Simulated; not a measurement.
# Magnetic state of MnH2O2 from several starts, part 2 of 3

Aim: find out whether MnH2O2 carries moments, and which collinear order costs least.

Plane-wave spin-polarised DFT; first run at LDA with U = 4 eV on Mn d; each input names its own settings.

So far. Step 2 (Start 1: ferro +): The run ends ferromagnetic, with moments up to 4.26 μB. Step 3 (Run 2 (antiferro q=(1/2,1/2,1/2) +−)): The run ends antiferromagnetic, with moments up to 4.26 μB, 0.332 meV an atom below the first run in free energy.

### Step 4. Run 3 (antiferro q=(0,1/2,0) +−)

Level of this step: LDA with U = 4 eV on Mn d; plane-wave spin-polarised DFT, collinear, default PAW files, self-consistent single point.

The density is converged from the given moments; the state reached depends on that start.

To compare like with like, the orbital state of the lowest run so far is carried over.

This order needs a doubled cell of 10 atoms.

This run holds the same structure in another cell (a 6.740 → 3.370 Å, b 5.839 → 6.750 Å, c 6.133 → 5.005 Å, α 56.3 → 82.4°, β 54.6 → 87.9°, γ 30.1 → 60.1°).

input.yaml

```yaml
crystal:
  lattice:
    - [3.370109, 0.0, 0.0]
    - [3.365576, 5.850904, 0.0]
    - [0.179454, 0.662222, 4.957896]
  atoms:
    - { symbol: Mn, position: [0.948424, 0.0029295, 0.0231], spin: 4.5 }
    - { symbol: Mn, position: [0.948424, 0.5029295, 0.0231], spin: -4.5 }
    - { symbol: H, position: [0.56977, 0.290667, 0.431005] }
    - { symbol: H, position: [0.56977, 0.790667, 0.431005] }
    - { symbol: H, position: [0.155051, 0.224659, 0.615968] }
    - { symbol: H, position: [0.155051, 0.724659, 0.615968] }
    - { symbol: O, position: [0.62473, 0.3100015, 0.239209] }
    - { symbol: O, position: [0.62473, 0.8100015, 0.239209] }
    - { symbol: O, position: [0.263386, 0.203004, 0.801112] }
    - { symbol: O, position: [0.263386, 0.703004, 0.801112] }
magnetization:
  spin_polarized: true
kpoints:
  mp_grid: { grid: [8, 4, 6] }
hamiltonian:
  xc: lda
  hubbard:
    occupation_matrices:
      a0_more:
        matrix:
          - [0.9969, -0.0003, -0.0004, -0.0003, -0.0002]
          - [-0.0003, 0.9965, 0.0002, 0.0001, -0.0018]
          - [-0.0004, 0.0002, 0.9961, -0.0018, 0.0001]
          - [-0.0003, 0.0001, -0.0018, 0.9962, 0.0]
          - [-0.0002, -0.0018, 0.0001, 0.0, 0.9958]
      a0_less:
        matrix:
          - [0.0141, 0.0002, -0.0004, 0.0, -0.0004]
          - [0.0002, 0.0629, -0.0016, -0.0001, 0.0318]
          - [-0.0004, -0.0016, 0.07, 0.0347, 0.0]
          - [0.0, -0.0001, 0.0347, 0.0512, 0.0]
          - [-0.0004, 0.0318, 0.0, 0.0, 0.0503]
    sites:
      - { site: 0, l: d, u_eff: 4.0, starting_ns: [{ spin: up, occupation_matrix: a0_more }, { spin: down, occupation_matrix: a0_less }] }
      - { site: 1, l: d, u_eff: 4.0, starting_ns: [{ spin: up, occupation_matrix: a0_less }, { spin: down, occupation_matrix: a0_more }] }
    projectors: ortho-atomic
scf:
  occupations: { method: fermi_dirac, width: 0.1 }
  lower_state_search: "off"
checkpoint:
  write: ground.run
  compress: false
  write_wavefunctions: false
  write_every: 100000
```

Started as:

```
$ dft run input.yaml --threads 4 --pin off --max-ram 8192MiB --backend cpu --events-out ev --progress --plain --runs-dir out
```

Numbers of over 12 decimals in the logs are rounded to 6 here.

The log of the run:

```text
[...]
Crystal: 10 atoms, lattice volume = 97.761 Å³
Basis set: ecut = 420 eV, 1917 PW (Γ)
Bands: 44, of which v1, the nominal top of the filled ones, is band 29 counted from 1 (28 counted from 0)
Symmetry: 1 space group operations
[...]
k-points: 100 of 192 (time reversal used)
[...]
Starting moments: Σ|m| = 9 μB on 2 of 10 sites
[...]
Free energy (F): -9964.230811 eV
[...]
Internal energy: -9964.230798 eV  (E = F + TS)
E sigma→0 (E₀):  -9964.230804 eV
Entropy (-TS):   -0.000013 eV (-0.001 meV/atom)
Fermi energy:    5.831377 eV
[...]
--- Specified on-site occupations, and those of the state reported ---
  electrons in the specified blocks: 10.4600 specified, 10.4624 found
[...]
Occupation matrices written to <dir>
[key lines of the parts left out:]
SCF converged after 14 iterations
Magnetization: 0.0000 μB (29.0000 up, 29.0000 down)
```

It took 15 s on 4 threads of Arm Neoverse V1, shared host; peak memory 0.83 GiB; 60 s of CPU time.

Site moment by atom:

```
atom  site moment (μB)
 Mn1              4.26
 Mn2             -4.26
  H3              0.00
  H4              0.00
  H5              0.00
  H6              0.00
  O7             -0.01
  O8              0.01
  O9              0.01
 O10             -0.01
```

The run ends antiferromagnetic, with moments up to 4.26 μB, 0.158 meV an atom below the first run in free energy.

### Step 5. Order 4, typed as antiferro q=(0,0,1/2) +−

A self-consistent run from these starting moments shows which magnetic state they lead to.

To compare like with like, the orbital state of the lowest run so far is carried over.

This order needs a doubled cell of 10 atoms.

This run holds the same structure in another cell (b 6.750 → 3.375 Å, c 5.005 → 10.010 Å).

input.yaml, the sections that differ from step 4:

```yaml
crystal:
  lattice:
    - [3.370109, 0.0, 0.0]
    - [1.682788, 2.925452, 0.0]
    - [0.358908, 1.324444, 9.915792]
  atoms:
    - { symbol: Mn, position: [0.948424, 0.005859, 0.01155], spin: 4.5 }
    - { symbol: Mn, position: [0.948424, 0.005859, 0.51155], spin: -4.5 }
    - { symbol: H, position: [0.56977, 0.581334, 0.2155025] }
    - { symbol: H, position: [0.56977, 0.581334, 0.7155025] }
    - { symbol: H, position: [0.155051, 0.449318, 0.307984] }
    - { symbol: H, position: [0.155051, 0.449318, 0.807984] }
    - { symbol: O, position: [0.62473, 0.620003, 0.1196045] }
    - { symbol: O, position: [0.62473, 0.620003, 0.6196045] }
    - { symbol: O, position: [0.263386, 0.406008, 0.400556] }
    - { symbol: O, position: [0.263386, 0.406008, 0.900556] }
kpoints:
  mp_grid: { grid: [8, 8, 3] }
# magnetization, hamiltonian, scf, checkpoint: as in step 4
```

The log of the run:

```text
[...]
Crystal: 10 atoms, lattice volume = 97.761 Å³
Basis set: ecut = 420 eV, 1923 PW (Γ)
Bands: 44, of which v1, the nominal top of the filled ones, is band 29 counted from 1 (28 counted from 0)
Symmetry: 1 space group operations
[...]
k-points: 98 of 192 (time reversal used)
[...]
Starting moments: Σ|m| = 9 μB on 2 of 10 sites
[...]
Free energy (F): -9964.230749 eV
[...]
Internal energy: -9964.230713 eV  (E = F + TS)
E sigma→0 (E₀):  -9964.230731 eV
Entropy (-TS):   -0.000036 eV (-0.004 meV/atom)
Fermi energy:    5.946245 eV
[...]
--- Specified on-site occupations, and those of the state reported ---
  electrons in the specified blocks: 10.4600 specified, 10.4605 found
[...]
Occupation matrices written to <dir>
[key lines of the parts left out:]
SCF converged after 13 iterations
Magnetization: 0.0000 μB (29.0000 up, 29.0000 down)
```

It took 14 s on 4 threads; peak memory 0.82 GiB.

The run ends antiferromagnetic, with moments up to 4.26 μB, 0.152 meV an atom below the first run in free energy.

### Step 6. Order 5, typed as antiferro q=(1/2,0,1/2) +−

The shells start from the occupation matrices of the lowest run so far, in the hope that the orders share one orbital state.

The cell is doubled to 10 atoms to hold this order.

This run holds the same structure in another cell (a 3.370 → 6.740 Å, c 10.010 → 6.133 Å, α 82.4 → 67.5°, β 87.9 → 54.6°).

input.yaml, the sections that differ from step 5:

```yaml
crystal:
  lattice:
    - [6.740218, 0.0, 0.0]
    - [1.682788, 2.925452, 0.0]
    - [3.549563, 0.662222, 4.957896]
  atoms:
    - { symbol: Mn, position: [0.462662, 0.005859, 0.0231], spin: 4.5 }
    - { symbol: Mn, position: [0.962662, 0.005859, 0.0231], spin: -4.5 }
    - { symbol: H, position: [0.0693825, 0.581334, 0.431005] }
    - { symbol: H, position: [0.5693825, 0.581334, 0.431005] }
    - { symbol: H, position: [0.7695415, 0.449318, 0.615968] }
    - { symbol: H, position: [0.2695415, 0.449318, 0.615968] }
    - { symbol: O, position: [0.1927605, 0.620003, 0.239209] }
    - { symbol: O, position: [0.6927605, 0.620003, 0.239209] }
    - { symbol: O, position: [0.731137, 0.406008, 0.801112] }
    - { symbol: O, position: [0.231137, 0.406008, 0.801112] }
kpoints:
  mp_grid: { grid: [5, 8, 5] }
# magnetization, hamiltonian, scf, checkpoint: as in step 5
```

The log of the run:

```text
[...]
Crystal: 10 atoms, lattice volume = 97.761 Å³
Basis set: ecut = 420 eV, 1915 PW (Γ)
Bands: 44, of which v1, the nominal top of the filled ones, is band 29 counted from 1 (28 counted from 0)
Symmetry: 1 space group operations
[...]
k-points: 101 of 200 (time reversal used)
[...]
Starting moments: Σ|m| = 9 μB on 2 of 10 sites
[...]
Free energy (F): -9964.232837 eV
[...]
Internal energy: -9964.232818 eV  (E = F + TS)
E sigma→0 (E₀):  -9964.232827 eV
Entropy (-TS):   -0.000019 eV (-0.002 meV/atom)
Fermi energy:    5.881477 eV
[...]
--- Specified on-site occupations, and those of the state reported ---
  electrons in the specified blocks: 10.4600 specified, 10.4621 found
[...]
Occupation matrices written to <dir>
[key lines of the parts left out:]
SCF converged after 14 iterations
Magnetization: 0.0000 μB (29.0000 up, 29.0000 down)
```

The job ended after 18 s (4 threads; peak memory 0.85 GiB).

The run ends antiferromagnetic, with moments up to 4.26 μB, 0.361 meV an atom below the first run in free energy.

### Step 7. Start 6: antiferro q=(1/2,0,0) +−

The shells start from the occupation matrices of the lowest run so far, in the hope that the orders share one orbital state.

The cell is doubled to 10 atoms to hold this order.

This run holds the same structure in another cell (c 6.133 → 5.005 Å, α 67.5 → 82.4°, β 54.6 → 87.9°).

input.yaml

```yaml
crystal:
  lattice:
    - [6.740218, 0.0, 0.0]
    - [1.682788, 2.925452, 0.0]
    - [0.179454, 0.662222, 4.957896]
  atoms:
    - { symbol: Mn, position: [0.474212, 0.005859, 0.0231], spin: 4.5 }
    - { symbol: Mn, position: [0.974212, 0.005859, 0.0231], spin: -4.5 }
    - { symbol: H, position: [0.284885, 0.581334, 0.431005] }
    - { symbol: H, position: [0.784885, 0.581334, 0.431005] }
    - { symbol: H, position: [0.0775255, 0.449318, 0.615968] }
    - { symbol: H, position: [0.5775255, 0.449318, 0.615968] }
    - { symbol: O, position: [0.312365, 0.620003, 0.239209] }
    - { symbol: O, position: [0.812365, 0.620003, 0.239209] }
    - { symbol: O, position: [0.131693, 0.406008, 0.801112] }
    - { symbol: O, position: [0.631693, 0.406008, 0.801112] }
magnetization:
  spin_polarized: true
kpoints:
  mp_grid: { grid: [4, 8, 6] }
hamiltonian:
  xc: lda
  hubbard:
    occupation_matrices:
      a0_more:
        matrix:
          - [0.9969, 0.0, -0.0004, -0.0003, -0.0002]
          - [0.0, 0.9965, 0.0, 0.0001, -0.0018]
          - [-0.0004, 0.0, 0.9961, -0.0018, 0.0001]
          - [-0.0003, 0.0001, -0.0018, 0.9962, 0.0001]
          - [-0.0002, -0.0018, 0.0001, 0.0001, 0.9958]
      a0_less:
        matrix:
          - [0.0141, -0.0007, -0.0004, 0.0, -0.0007]
          - [-0.0007, 0.0628, -0.0002, -0.0003, 0.0319]
          - [-0.0004, -0.0002, 0.0701, 0.0348, -0.0001]
          - [0.0, -0.0003, 0.0348, 0.0512, -0.0002]
          - [-0.0007, 0.0319, -0.0001, -0.0002, 0.0503]
    sites:
      - { site: 0, l: d, u_eff: 4.0, starting_ns: [{ spin: up, occupation_matrix: a0_more }, { spin: down, occupation_matrix: a0_less }] }
      - { site: 1, l: d, u_eff: 4.0, starting_ns: [{ spin: up, occupation_matrix: a0_less }, { spin: down, occupation_matrix: a0_more }] }
    projectors: ortho-atomic
scf:
  occupations: { method: fermi_dirac, width: 0.1 }
  lower_state_search: "off"
checkpoint:
  write: ground.run
  compress: false
  write_wavefunctions: false
  write_every: 100000
```

The log of the run:

```text
[...]
Crystal: 10 atoms, lattice volume = 97.761 Å³
Basis set: ecut = 420 eV, 1915 PW (Γ)
Bands: 44, of which v1, the nominal top of the filled ones, is band 29 counted from 1 (28 counted from 0)
Symmetry: 1 space group operations
[...]
k-points: 100 of 192 (time reversal used)
[...]
Starting moments: Σ|m| = 9 μB on 2 of 10 sites
[...]
Free energy (F): -9964.233661 eV
[...]
Internal energy: -9964.233642 eV  (E = F + TS)
E sigma→0 (E₀):  -9964.233652 eV
Entropy (-TS):   -0.000019 eV (-0.002 meV/atom)
Fermi energy:    5.878801 eV
[...]
--- Specified on-site occupations, and those of the state reported ---
  electrons in the specified blocks: 10.4600 specified, 10.4623 found
[...]
Occupation matrices written to <dir>
[key lines of the parts left out:]
SCF converged after 14 iterations
Magnetization: 0.0000 μB (29.0000 up, 29.0000 down)
```

Elapsed: 17 s, on 4 threads; peak memory 0.83 GiB; 65 s of CPU time.

The run ends antiferromagnetic, with moments up to 4.26 μB, 0.443 meV an atom below the first run in free energy.

### Step 8. Order 7, typed as antiferro q=(1/2,0,1/2) +−

The same order again, its shells started from the orbital state of the lowest run.

input.yaml

```yaml
crystal:
  lattice:
    - [6.740218, 0.0, 0.0]
    - [1.682788, 2.925452, 0.0]
    - [3.549563, 0.662222, 4.957896]
  atoms:
    - { symbol: Mn, position: [0.462662, 0.005859, 0.0231], spin: 4.5 }
    - { symbol: Mn, position: [0.962662, 0.005859, 0.0231], spin: -4.5 }
    - { symbol: H, position: [0.0693825, 0.581334, 0.431005] }
    - { symbol: H, position: [0.5693825, 0.581334, 0.431005] }
    - { symbol: H, position: [0.7695415, 0.449318, 0.615968] }
    - { symbol: H, position: [0.2695415, 0.449318, 0.615968] }
    - { symbol: O, position: [0.1927605, 0.620003, 0.239209] }
    - { symbol: O, position: [0.6927605, 0.620003, 0.239209] }
    - { symbol: O, position: [0.731137, 0.406008, 0.801112] }
    - { symbol: O, position: [0.231137, 0.406008, 0.801112] }
magnetization:
  spin_polarized: true
kpoints:
  mp_grid: { grid: [5, 8, 5] }
hamiltonian:
  xc: lda
  hubbard:
    occupation_matrices:
      a0_more:
        matrix:
          - [0.9969, 0.0, -0.0004, -0.0003, -0.0002]
          - [0.0, 0.9965, 0.0, 0.0, -0.0018]
          - [-0.0004, 0.0, 0.9961, -0.0019, 0.0]
          - [-0.0003, 0.0, -0.0019, 0.9961, 0.0001]
          - [-0.0002, -0.0018, 0.0, 0.0001, 0.9958]
      a0_less:
        matrix:
          - [0.0142, -0.0008, -0.0004, 0.0, -0.0007]
          - [-0.0008, 0.0628, -0.0002, -0.0002, 0.0319]
          - [-0.0004, -0.0002, 0.0701, 0.0349, -0.0001]
          - [0.0, -0.0002, 0.0349, 0.0513, -0.0001]
          - [-0.0007, 0.0319, -0.0001, -0.0001, 0.0503]
    sites:
      - { site: 0, l: d, u_eff: 4.0, starting_ns: [{ spin: up, occupation_matrix: a0_more }, { spin: down, occupation_matrix: a0_less }] }
      - { site: 1, l: d, u_eff: 4.0, starting_ns: [{ spin: up, occupation_matrix: a0_less }, { spin: down, occupation_matrix: a0_more }] }
    projectors: ortho-atomic
scf:
  occupations: { method: fermi_dirac, width: 0.1 }
  lower_state_search: "off"
checkpoint:
  write: ground.run
  compress: false
  write_wavefunctions: false
  write_every: 100000
```

The log of the run:

```text
[...]
Crystal: 10 atoms, lattice volume = 97.761 Å³
Basis set: ecut = 420 eV, 1915 PW (Γ)
Bands: 44, of which v1, the nominal top of the filled ones, is band 29 counted from 1 (28 counted from 0)
Symmetry: 1 space group operations
[...]
k-points: 101 of 200 (time reversal used)
[...]
Starting moments: Σ|m| = 9 μB on 2 of 10 sites
[...]
Free energy (F): -9964.232837 eV
[...]
Internal energy: -9964.232818 eV  (E = F + TS)
E sigma→0 (E₀):  -9964.232827 eV
Entropy (-TS):   -0.000019 eV (-0.002 meV/atom)
Fermi energy:    5.881477 eV
[...]
--- Specified on-site occupations, and those of the state reported ---
  electrons in the specified blocks: 10.4602 specified, 10.4621 found
[...]
Occupation matrices written to <dir>
[key lines of the parts left out:]
SCF converged after 14 iterations
Magnetization: 0.0000 μB (29.0000 up, 29.0000 down)
```

Wall time 18 s (4 threads); peak memory 0.85 GiB; 70 s of CPU time.

The run ends antiferromagnetic, with moments up to 4.26 μB, 0.361 meV an atom below the first run in free energy.

It ends on the same state as the earlier run of this order.

### Step 9. Run 8 (antiferro q=(1/2,1/2,1/2) +−)

The same order again, its shells started from the orbital state of the lowest run.

input.yaml, the sections that differ from step 8:

```yaml
crystal:
  lattice:
    - [6.740218, 0.0, 0.0]
    - [5.052897, 2.925452, 0.0]
    - [3.549563, 0.662222, 4.957896]
  atoms:
    - { symbol: Mn, position: [0.4597325, 0.005859, 0.0231], spin: 4.5 }
    - { symbol: Mn, position: [0.9597325, 0.005859, 0.0231], spin: -4.5 }
    - { symbol: H, position: [0.7787155, 0.581334, 0.431005] }
    - { symbol: H, position: [0.2787155, 0.581334, 0.431005] }
    - { symbol: H, position: [0.5448825, 0.449318, 0.615968] }
    - { symbol: H, position: [0.0448825, 0.449318, 0.615968] }
    - { symbol: O, position: [0.882759, 0.620003, 0.239209] }
    - { symbol: O, position: [0.382759, 0.620003, 0.239209] }
    - { symbol: O, position: [0.528133, 0.406008, 0.801112] }
    - { symbol: O, position: [0.028133, 0.406008, 0.801112] }
kpoints:
  mp_grid: { grid: [7, 8, 5] }
# magnetization, hamiltonian, scf, checkpoint: as in step 8
```

The log of the run:

```text
[...]
Crystal: 10 atoms, lattice volume = 97.761 Å³
Basis set: ecut = 420 eV, 1915 PW (Γ), FFT grids on a1−a2, a2−a3, a2
Bands: 44, of which v1, the nominal top of the filled ones, is band 29 counted from 1 (28 counted from 0)
Symmetry: 1 space group operations
[...]
k-points: 141 of 280 (time reversal used)
[...]
Free energy (F): -9964.232545 eV
[...]
Internal energy: -9964.232524 eV  (E = F + TS)
E sigma→0 (E₀):  -9964.232534 eV
Entropy (-TS):   -0.000022 eV (-0.002 meV/atom)
Fermi energy:    5.912440 eV
[...]
--- Specified on-site occupations, and those of the state reported ---
  electrons in the specified blocks: 10.4602 specified, 10.4617 found
[...]
Occupation matrices written to <dir>
[key lines of the parts left out:]
SCF converged after 14 iterations
Magnetization: 0.0000 μB (29.0000 up, 29.0000 down)
```

Elapsed: 22 s, on 4 threads; peak memory 1 GiB; 86 s of CPU time.

The run ends antiferromagnetic, with moments up to 4.26 μB, 0.332 meV an atom below the first run in free energy.

It ends on the same state as the earlier run of this order.

### Step 10. Start 9: antiferro q=(0,1/2,0) +−

An open shell under U can end in several orbital states, so this order is run again from the occupation matrices of the lowest run so far.

input.yaml, the sections that differ from step 9:

```yaml
crystal:
  lattice:
    - [3.370109, 0.0, 0.0]
    - [3.365576, 5.850904, 0.0]
    - [0.179454, 0.662222, 4.957896]
  atoms:
    - { symbol: Mn, position: [0.948424, 0.0029295, 0.0231], spin: 4.5 }
    - { symbol: Mn, position: [0.948424, 0.5029295, 0.0231], spin: -4.5 }
    - { symbol: H, position: [0.56977, 0.290667, 0.431005] }
    - { symbol: H, position: [0.56977, 0.790667, 0.431005] }
    - { symbol: H, position: [0.155051, 0.224659, 0.615968] }
    - { symbol: H, position: [0.155051, 0.724659, 0.615968] }
    - { symbol: O, position: [0.62473, 0.3100015, 0.239209] }
    - { symbol: O, position: [0.62473, 0.8100015, 0.239209] }
    - { symbol: O, position: [0.263386, 0.203004, 0.801112] }
    - { symbol: O, position: [0.263386, 0.703004, 0.801112] }
kpoints:
  mp_grid: { grid: [8, 4, 6] }
# magnetization, hamiltonian, scf, checkpoint: as in step 9
```

The log of the run:

```text
[...]
Crystal: 10 atoms, lattice volume = 97.761 Å³
Basis set: ecut = 420 eV, 1917 PW (Γ)
Bands: 44, of which v1, the nominal top of the filled ones, is band 29 counted from 1 (28 counted from 0)
Symmetry: 1 space group operations
[...]
k-points: 100 of 192 (time reversal used)
[...]
Starting moments: Σ|m| = 9 μB on 2 of 10 sites
[...]
Free energy (F): -9964.230811 eV
[...]
Internal energy: -9964.230798 eV  (E = F + TS)
E sigma→0 (E₀):  -9964.230804 eV
Entropy (-TS):   -0.000013 eV (-0.001 meV/atom)
Fermi energy:    5.831377 eV
[...]
--- Specified on-site occupations, and those of the state reported ---
  electrons in the specified blocks: 10.4602 specified, 10.4624 found
[...]
Occupation matrices written to <dir>
[key lines of the parts left out:]
SCF converged after 14 iterations
Magnetization: 0.0000 μB (29.0000 up, 29.0000 down)
```

The job ended after 15 s (4 threads; peak memory 0.83 GiB).

The run ends antiferromagnetic, with moments up to 4.26 μB, 0.158 meV an atom below the first run in free energy.

It ends on the same state as the earlier run of this order.

(Continued in part 3 of 3.)

[Logs and program files are shortened in this print: banners, set-up blocks, solver, clock and traceback lines can be left out without a mark of their own.]

[Logs are printed without paths, hosts, clocks, repeated set-up lines and the standing remarks that a program may print on its own settings, such as how far it seeks lower states.]

[Hosts, paths, dates, database ids (printed as entryN), source tags and the programs' standing remarks are cut or masked in the printed files.]

[Where a cell is said to come from a database of computed structures, the database is the Materials Project.]
